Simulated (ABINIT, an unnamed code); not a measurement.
# A GW chain in ABINIT: AlGaN2 (P3m1), part 2 of 3

How does a plane-wave GW calculation on AlGaN2 (P3m1) run from the first input to the gap?

ABINIT 10.8.3.22 (patched build); LDA and many-body steps on it, plane waves. Known limits of the many-body steps: not at the basis limit; exchange with frozen shells missing; no spin-orbit coupling; coarse k mesh.

So far. Step 2 (Ground state): The gap is direct, at Γ.

## Step 3: Bands along the symmetry lines

Level of this step: DFT, LDA, plane waves, norm-conserving pseudopotentials (ABINIT).

The cheap functional maps the bands first; the places of the edges decide which points the dearer methods must see.

run.abi reads:

```
acell 3*1.0 Angstrom
rprim 
  3.145282644058 -0.000000000015 0.000000000000
  -1.572641322016 2.723894671844 0.000000000000
  0.000000000000 0.000000000000 5.096893730000
ntypat 3
znucl 13 31 7
natom 4
typat 1 2 3 3
xred 
  0.000000000000 0.000000000000 0.999263770000
  0.666666666667 0.333333333333 0.497174210000
  0.666666666667 0.333333333333 0.111803640000
  0.000000000000 0.000000000000 0.628158390000
pp_dirpath "pseudos"
pseudos "Al.upf, Ga.upf, N.upf"
ecut 36
iscf -2
irdden 1
kptopt 0
nkpt 75
kpt 
  0.00000000 0.00000000 0.00000000
  0.06250000 0.00000000 0.00000000
  0.12500000 0.00000000 0.00000000
  0.18750000 0.00000000 0.00000000
  0.25000000 0.00000000 0.00000000
  0.31250000 0.00000000 0.00000000
  0.37500000 0.00000000 0.00000000
  0.43750000 0.00000000 0.00000000
  0.50000000 0.00000000 0.00000000
  0.47916667 0.04166667 0.00000000
  0.45833333 0.08333333 0.00000000
  0.43750000 0.12500000 0.00000000
  0.41666666 0.16666666 0.00000000
  0.39583333 0.20833333 0.00000000
  0.37500000 0.25000000 0.00000000
  0.35416666 0.29166666 0.00000000
  0.33333333 0.33333333 0.00000000
  0.29166666 0.29166666 0.00000000
  0.25000000 0.25000000 0.00000000
  0.20833333 0.20833333 0.00000000
  0.16666666 0.16666666 0.00000000
  0.12500000 0.12500000 0.00000000
  0.08333333 0.08333333 0.00000000
  0.04166667 0.04166667 0.00000000
  0.00000000 0.00000000 0.00000000
  0.00000000 0.00000000 0.06250000
  0.00000000 0.00000000 0.12500000
  0.00000000 0.00000000 0.18750000
  0.00000000 0.00000000 0.25000000
  0.00000000 0.00000000 0.31250000
  0.00000000 0.00000000 0.37500000
  0.00000000 0.00000000 0.43750000
  0.00000000 0.00000000 0.50000000
  0.06250000 0.00000000 0.50000000
  0.12500000 0.00000000 0.50000000
  0.18750000 0.00000000 0.50000000
  0.25000000 0.00000000 0.50000000
  0.31250000 0.00000000 0.50000000
  0.37500000 0.00000000 0.50000000
  0.43750000 0.00000000 0.50000000
  0.50000000 0.00000000 0.50000000
  0.47916667 0.04166667 0.50000000
  0.45833333 0.08333333 0.50000000
  0.43750000 0.12500000 0.50000000
  0.41666666 0.16666666 0.50000000
  0.39583333 0.20833333 0.50000000
  0.37500000 0.25000000 0.50000000
  0.35416666 0.29166666 0.50000000
  0.33333333 0.33333333 0.50000000
  0.29166666 0.29166666 0.50000000
  0.25000000 0.25000000 0.50000000
  0.20833333 0.20833333 0.50000000
  0.16666666 0.16666666 0.50000000
  0.12500000 0.12500000 0.50000000
  0.08333333 0.08333333 0.50000000
  0.04166667 0.04166667 0.50000000
  0.00000000 0.00000000 0.50000000
  0.50000000 0.00000000 0.50000000
  0.50000000 0.00000000 0.43750000
  0.50000000 0.00000000 0.37500000
  0.50000000 0.00000000 0.31250000
  0.50000000 0.00000000 0.25000000
  0.50000000 0.00000000 0.18750000
  0.50000000 0.00000000 0.12500000
  0.50000000 0.00000000 0.06250000
  0.50000000 0.00000000 0.00000000
  0.33333333 0.33333333 0.50000000
  0.33333333 0.33333333 0.43750000
  0.33333333 0.33333333 0.37500000
  0.33333333 0.33333333 0.31250000
  0.33333333 0.33333333 0.25000000
  0.33333333 0.33333333 0.18750000
  0.33333333 0.33333333 0.12500000
  0.33333333 0.33333333 0.06250000
  0.33333333 0.33333333 0.00000000
istwfk *1
nband 20
nbdbuf 2
tolwfr 1e-08
nstep 40
prtwf 0
prtvol 0
indata_prefix "in"
outdata_prefix "out"
tmpdata_prefix "tmp"
```

Started as:

```sh
$ abinit run.abi > log
```

Numbers of over 12 decimals in the logs are rounded to 6 here.

What it wrote:

```text
.Version 10.8.3.22 of ABINIT. v10.8.2 released Aug 2026.

 Symmetries : space group P3 m 1 (#156); Bravais hP (primitive hexag.)
[... echo of the input left out ...]
== DATASET  1 ==================================================================
-   mpi_nproc: 1, omp_nthreads: -1 (-1 if OMP is not activated)

--- !DatasetInfo
iteration_state: {dtset: 1, }
dimensions: {natom: 4, nkpt: 75, mband: 20, nsppol: 1, nspinor: 1, nspden: 1, mpw: 3066, }
cutoff_energies: {ecut:  36.0, pawecutdg:  -1.0, }
electrons: {nelect:   2.60000000E+01, charge:   0.00000000E+00, occopt:   1.00000000E+00, tsmear:   1.00000000E-02, }

 Real(R)+Recip(G) space primitive vectors, cartesian coordinates (Bohr,Bohr^-1):
 R(1)=  5.9437228  0.0000000  0.0000000  G(1)=  0.1682447  0.0971361  0.0000000
 R(2)= -2.9718614  5.1474149  0.0000000  G(2)=  0.0000000  0.1942723  0.0000000
 R(3)=  0.0000000  0.0000000  9.6317332  G(3)=  0.0000000  0.0000000  0.1038235
 Unit cell volume ucvol=  2.9468102E+02 bohr^3
 Angles (23,13,12)=  9.00000000E+01  9.00000000E+01  1.20000000E+02 degrees

 getcut: wavevector=  0.0000  0.0000  0.0000  ngfft=  36  36  54
         ecut(hartree)=     36.000   => boxcut(ratio)=   2.07574

--- Pseudopotential description ------------------------------------------------
- Al Generated using ONCVPSP code by D. R. Hamann
- 13.00000   3.00000  180309                  znucl, zion, pspdat
12 -1012 2 -1 1854                            pspcod,pspxc,lmax,lloc,mmax
     nproj     2     2     2
  pspatm : epsatm=    0.57439143
         --- l  ekb(1:nproj) -->
             0    5.725870    0.726131
             1    6.190420    0.914022
             2   -4.229503   -0.925599
 pspatm: atomic psp has been read  and splines computed

- Ga Generated using ONCVPSP code by D. R. Hamann
- 31.00000  13.00000  180309                  znucl, zion, pspdat
12 -1012 2 -1 1858                            pspcod,pspxc,lmax,lloc,mmax
     nproj     2     2     2
  pspatm : epsatm=   24.58383104
         --- l  ekb(1:nproj) -->
[...]
pspatm: atomic psp has been read  and splines computed

- N Generated using ONCVPSP code by D. R. Hamann
-  7.00000   5.00000  180309                  znucl, zion, pspdat
12 -1012 1 -1 1058                            pspcod,pspxc,lmax,lloc,mmax
     nproj     2     2     0
  pspatm : epsatm=    5.30777321
         --- l  ekb(1:nproj) -->
[...]
pspatm: atomic psp has been read  and splines computed

--------------------------------------------------------------------------------

================================================================================
 prteigrs : about to open file out_EIG
 Non-SCF case, kpt    1 (  0.00000  0.00000  0.00000), residuals and eigenvalues=
  7.79E-09  2.50E-09  1.91E-09  3.33E-09  4.50E-09  9.86E-09  3.61E-09  6.02E-09
  5.44E-09  6.22E-09  4.64E-09  5.79E-09  9.72E-09  3.39E-09  6.26E-09  5.43E-09
[...]
8.70E-09  6.42E-09  9.89E-09  4.21E-05
[...]
6.1112E-01  6.4077E-01
[...]
Non-SCF case, kpt   74 (  0.33333  0.33333  0.06250), residuals and eigenvalues=
[...]
6.0154E-01  6.7109E-01
 Non-SCF case, kpt   75 (  0.33333  0.33333  0.00000), residuals and eigenvalues=
[...]
-2.1596E-01  6.2172E-03  9.2124E-03  4.8602E-02  9.0624E-02  9.9725E-02
  1.0132E-01  3.7774E-01  4.9646E-01  4.9971E-01  5.1695E-01  5.8194E-01
  6.0165E-01  6.7064E-01

--- !ResultsGS
iteration_state: {dtset: 1, }
comment   : Summary of ground state results
lattice_vectors:
- [  5.9437228,  -0.0000000,   0.0000000, ]
- [ -2.9718614,   5.1474149,   0.0000000, ]
- [  0.0000000,   0.0000000,   9.6317332, ]
lattice_lengths: [   5.94372,    5.94372,    9.63173, ]
lattice_angles: [ 90.000,  90.000, 120.000, ] # degrees, (23, 13, 12)
lattice_volume:   2.9468102E+02
convergence: {deltae:  0.000E+00, res2:  0.000E+00, residm:  9.996E-09, diffor:  0.000E+00, }
etotal    :  -9.96157716E+01
entropy   :   0.00000000E+00
fermie    :   1.97749392E-01
cartesian_stress_tensor: null
pressure_GPa: null
xred      :
- [  0.0000E+00,   0.0000E+00,   9.9926E-01, Al]
- [  6.6667E-01,   3.3333E-01,   4.9717E-01, Ga]
- [  6.6667E-01,   3.3333E-01,   1.1180E-01,  N]
- [  0.0000E+00,   0.0000E+00,   6.2816E-01,  N]
cartesian_forces: null
force_length_stats: {min: null, max: null, mean: null, }

 Integrated electronic density in atomic spheres:
 ------------------------------------------------
 Atom  Sphere_radius  Integrated_density
[...]
================================================================================

 ----iterations are completed or convergence reached----

 Mean square residual over all n,k,spin=   55.463E-10; max=  99.958E-10
 reduced coordinates (array xred) for    4 atoms
[...]
0.666666666667      0.333333333333      0.111803640000
       0.000000000000      0.000000000000      0.628158390000

 cartesian coordinates (angstrom) at end:
[...]
length scales=  1.889726125908  1.889726125908  1.889726125908 bohr
              =  1.000000000000  1.000000000000  1.000000000000 angstroms
 prteigrs : about to open file out_EIG
 Eigenvalues (hartree) for nkpt=  75  k points:
 kpt#   1, nband= 20, wtk=  1.00000, kpt=  0.0000  0.0000  0.0000 (reduced coord)
[...]
kpt#   2, nband= 20, wtk=  1.00000, kpt=  0.0625  0.0000  0.0000 (reduced coord)
[...]
kpt#   3, nband= 20, wtk=  1.00000, kpt=  0.1250  0.0000  0.0000 (reduced coord)
[...]
kpt#  74, nband= 20, wtk=  1.00000, kpt=  0.3333  0.3333  0.0625 (reduced coord)
[...]
0.51451    0.57956    0.60154    0.67109
 kpt#  75, nband= 20, wtk=  1.00000, kpt=  0.3333  0.3333  0.0000 (reduced coord)
  -0.33622   -0.30911   -0.28949   -0.28601   -0.28442   -0.24759   -0.21596    0.00622
   0.00921    0.04860    0.09062    0.09973    0.10132    0.37774    0.49646    0.49971
   0.51695    0.58194    0.60165    0.67064

== END DATASET(S) ==============================================================
================================================================================

 -outvars: echo values of variables after computation  --------
            nband          20
             nkpt          75
          spgroup         156
 [... the other variables as echoed above ...]

 Calculation completed.
```

This step gave:

- gap: 2.921 eV
- k of the valence top: 0, 0, 0
- k of the conduction bottom: 0, 0, 0
- least direct gap: 2.921 eV

The gap is 2.921 eV, as in the run before at this level.

Electronic bands along the path, in eV, zero at the top of the highest filled band:

```
    point  band 10  band 11  band 12  band 13  band 14  band 15  band 16  band 17
        Γ    -1.09    -0.11     0.00     0.00     2.92     5.48     9.58    10.40
  halfway    -2.68    -1.84    -0.64    -0.45     5.07     6.59     7.84     8.84
        M    -3.88    -2.46    -2.11    -0.86     5.13     5.78     6.71     9.63
  halfway    -3.72    -3.35    -2.21    -1.74     5.34     6.79     7.41     9.02
        K    -4.06    -2.92    -2.67    -2.62     4.90     8.13     8.22     8.69
  halfway    -3.53    -2.08    -1.01    -0.78     5.69     7.16     7.62     8.34
        Γ    -1.09    -0.11     0.00     0.00     2.92     5.48     9.58    10.40
  halfway    -1.00    -1.00    -0.10    -0.10     3.92     5.61     9.22    10.38
        A    -0.89    -0.89    -0.22    -0.22     4.88     5.64     8.83     9.51
  halfway    -2.01    -1.77    -1.37    -1.01     5.59     5.94     7.87     9.01
        L    -1.95    -1.84    -1.64    -1.43     4.46     5.02     7.66     8.93
  halfway    -3.08    -2.99    -1.43    -1.21     5.31     5.93     7.93     8.84
        H    -4.22    -3.97    -1.30    -1.11     6.48     6.87     7.19     7.56
  halfway    -2.14    -1.89    -1.65    -1.48     5.87     6.23     8.14     8.75
        A    -0.89    -0.89    -0.22    -0.22     4.88     5.64     8.83     9.51
jump to L    -1.95    -1.84    -1.64    -1.43     4.46     5.02     7.66     8.93
  halfway    -3.02    -2.27    -1.53    -1.14     4.48     5.53     7.60     9.12
        M    -3.88    -2.46    -2.11    -0.86     5.13     5.78     6.71     9.63
jump to H    -4.22    -3.97    -1.30    -1.11     6.48     6.87     7.19     7.56
  halfway    -4.64    -3.13    -1.96    -1.89     5.69     7.37     7.89     8.07
        K    -4.06    -2.92    -2.67    -2.62     4.90     8.13     8.22     8.69
```

## Step 4: Empty states on the mesh, 3×3×2 mesh, 91 bands

The sums over transitions need many empty states on a uniform mesh; this step solves for them.

run.abi reads:

```
acell 3*1.0 Angstrom
rprim 
  3.145282644058 -0.000000000015 0.000000000000
  -1.572641322016 2.723894671844 0.000000000000
  0.000000000000 0.000000000000 5.096893730000
ntypat 3
znucl 13 31 7
natom 4
typat 1 2 3 3
xred 
  0.000000000000 0.000000000000 0.999263770000
  0.666666666667 0.333333333333 0.497174210000
  0.666666666667 0.333333333333 0.111803640000
  0.000000000000 0.000000000000 0.628158390000
pp_dirpath "pseudos"
pseudos "Al.upf, Ga.upf, N.upf"
ecut 36
ngkpt 3 3 2
nshiftk 1
shiftk 0 0 0
kptopt 1
chksymbreak 0
iscf -2
irdden 1
istwfk *1
nband 91
nbdbuf 8
tolwfr 1e-09
nstep 60
prtvol 0
indata_prefix "in"
outdata_prefix "out"
tmpdata_prefix "tmp"
```

Started as:

```sh
$ abinit run.abi > log
```

What it wrote:

```text
.Version 10.8.3.22 of ABINIT. v10.8.2 released Aug 2026.

 Symmetries : space group P3 m 1 (#156); Bravais hP (primitive hexag.)
[... echo of the input left out ...]
== DATASET  1 ==================================================================
-   mpi_nproc: 1, omp_nthreads: -1 (-1 if OMP is not activated)

--- !DatasetInfo
iteration_state: {dtset: 1, }
dimensions: {natom: 4, nkpt: 6, mband: 91, nsppol: 1, nspinor: 1, nspden: 1, mpw: 3066, }
cutoff_energies: {ecut:  36.0, pawecutdg:  -1.0, }
electrons: {nelect:   2.60000000E+01, charge:   0.00000000E+00, occopt:   1.00000000E+00, tsmear:   1.00000000E-02, }

 Real(R)+Recip(G) space primitive vectors, cartesian coordinates (Bohr,Bohr^-1):
 R(1)=  5.9437228  0.0000000  0.0000000  G(1)=  0.1682447  0.0971361  0.0000000
 R(2)= -2.9718614  5.1474149  0.0000000  G(2)=  0.0000000  0.1942723  0.0000000
 R(3)=  0.0000000  0.0000000  9.6317332  G(3)=  0.0000000  0.0000000  0.1038235
 Unit cell volume ucvol=  2.9468102E+02 bohr^3
 Angles (23,13,12)=  9.00000000E+01  9.00000000E+01  1.20000000E+02 degrees

 getcut: wavevector=  0.0000  0.0000  0.0000  ngfft=  36  36  54
         ecut(hartree)=     36.000   => boxcut(ratio)=   2.07574

--- Pseudopotential description ------------------------------------------------
- Al Generated using ONCVPSP code by D. R. Hamann
- 13.00000   3.00000  180309                  znucl, zion, pspdat
12 -1012 2 -1 1854                            pspcod,pspxc,lmax,lloc,mmax
     nproj     2     2     2
  pspatm : epsatm=    0.57439143
         --- l  ekb(1:nproj) -->
             0    5.725870    0.726131
             1    6.190420    0.914022
             2   -4.229503   -0.925599
 pspatm: atomic psp has been read  and splines computed

- Ga Generated using ONCVPSP code by D. R. Hamann
- 31.00000  13.00000  180309                  znucl, zion, pspdat
12 -1012 2 -1 1858                            pspcod,pspxc,lmax,lloc,mmax
     nproj     2     2     2
  pspatm : epsatm=   24.58383104
         --- l  ekb(1:nproj) -->
[...]
pspatm: atomic psp has been read  and splines computed

- N Generated using ONCVPSP code by D. R. Hamann
-  7.00000   5.00000  180309                  znucl, zion, pspdat
12 -1012 1 -1 1058                            pspcod,pspxc,lmax,lloc,mmax
     nproj     2     2     0
  pspatm : epsatm=    5.30777321
         --- l  ekb(1:nproj) -->
[...]
pspatm: atomic psp has been read  and splines computed

--------------------------------------------------------------------------------

================================================================================
 prteigrs : about to open file out_EIG
 Non-SCF case, kpt    1 (  0.00000  0.00000  0.00000), residuals and eigenvalues=
  7.65E-10  3.87E-10  1.00E-10  8.98E-10  1.08E-10  1.44E-10  2.48E-10  1.60E-10
  2.28E-10  3.87E-10  4.73E-10  1.74E-10  4.29E-10  6.18E-10  3.62E-10  6.14E-10
  2.69E-10  6.98E-10  7.26E-10  2.87E-10  8.85E-10  2.96E-10  2.42E-10  4.68E-10
[...]
-3.7211E-01 -3.2898E-01 -2.9329E-01 -2.9329E-01 -2.8342E-01 -2.8342E-01
 -2.4748E-01 -4.6487E-02  1.5754E-01  1.5754E-01  1.9356E-01  1.9775E-01
  1.9775E-01  3.0510E-01  3.9925E-01  5.4992E-01  5.8010E-01  5.8010E-01
[...]
2.6290E+00  2.6946E+00  2.7480E+00  2.7480E+00  2.7501E+00  2.7797E+00
  2.7797E+00  2.8068E+00  2.8068E+00  2.8098E+00  2.8221E+00  2.8426E+00
  2.8436E+00
 prteigrs : prtvol=0 or 1, do not print more k-points.

--- !ResultsGS
iteration_state: {dtset: 1, }
comment   : Summary of ground state results
lattice_vectors:
- [  5.9437228,  -0.0000000,   0.0000000, ]
- [ -2.9718614,   5.1474149,   0.0000000, ]
- [  0.0000000,   0.0000000,   9.6317332, ]
lattice_lengths: [   5.94372,    5.94372,    9.63173, ]
lattice_angles: [ 90.000,  90.000, 120.000, ] # degrees, (23, 13, 12)
lattice_volume:   2.9468102E+02
convergence: {deltae:  0.000E+00, res2:  0.000E+00, residm:  9.971E-10, diffor:  0.000E+00, }
etotal    :  -9.96157716E+01
entropy   :   0.00000000E+00
fermie    :   1.97749392E-01
cartesian_stress_tensor: null
pressure_GPa: null
xred      :
- [  0.0000E+00,   0.0000E+00,   9.9926E-01, Al]
- [  6.6667E-01,   3.3333E-01,   4.9717E-01, Ga]
- [  6.6667E-01,   3.3333E-01,   1.1180E-01,  N]
- [  0.0000E+00,   0.0000E+00,   6.2816E-01,  N]
cartesian_forces: null
force_length_stats: {min: null, max: null, mean: null, }

 Integrated electronic density in atomic spheres:
 ------------------------------------------------
 Atom  Sphere_radius  Integrated_density
[...]
================================================================================

 ----iterations are completed or convergence reached----

 Mean square residual over all n,k,spin=   46.862E-11; max=  99.714E-11
 reduced coordinates (array xred) for    4 atoms
[...]
0.000000000000      0.000000000000      0.628158390000

 cartesian coordinates (angstrom) at end:
    1      0.000000     0.000000     5.093141
    2      1.572641     0.907965     2.534044
    3      1.572641     0.907965     0.569851
    4      0.000000     0.000000     3.201657
 length scales=  1.889726125908  1.889726125908  1.889726125908 bohr
              =  1.000000000000  1.000000000000  1.000000000000 angstroms
 prteigrs : about to open file out_EIG
 Eigenvalues (hartree) for nkpt=   6  k points:
 kpt#   1, nband= 91, wtk=  0.05556, kpt=  0.0000  0.0000  0.0000 (reduced coord)
[...]
2.51224    2.57121    2.58792    2.58792    2.60946    2.62896    2.62896    2.69460
   2.74802    2.74802    2.75007    2.77969    2.77969    2.80677    2.80678    2.80978
   2.82207    2.84261    2.84355
 prteigrs : prtvol=0 or 1, do not print more k-points.

== END DATASET(S) ==============================================================
================================================================================

 -outvars: echo values of variables after computation  --------
            nband          91
             nkpt           6
          spgroup         156
 [... the other variables as echoed above ...]

 Calculation completed.
```

Numbers from this step:

```yaml
gap: 2.921 eV
k_of_the_valence_top: 0, 0, 0
k_of_the_conduction_bottom: 0, 0, 0
least_direct_gap: 2.921 eV
k_points_computed: 6
lowest_point_of_the_top_converged_band_above_the_valence_top: 69.1390 eV
```

On this mesh the gap is 2.921 eV.

(Continued in part 3 of 3.)

[Paths, hosts, dates, memory and timing lines, banners, echoed tables and standing remarks are left out of the program output.]

[Logs are printed without paths, hosts, clocks, repeated set-up lines and the standing remarks that a program may print on its own settings, such as how far it seeks lower states.]

[Runs of the session that timed out or met a known fault of the program may be left out.]

[Hosts, paths, dates, database ids (printed as entryN), source tags and the programs' standing remarks are cut or masked in the printed files.]

[G0W0 gaps are taken among the corrected bands and points alone; a level outside them can change the order at an edge.]

[Where the unnamed code stands beside ABINIT at settings called matched, ABINIT's density can come from a denser mesh and the files from another edition; pairs whose starting gaps differed by over 0.03 eV were left out, so agreement reads better than it is.]
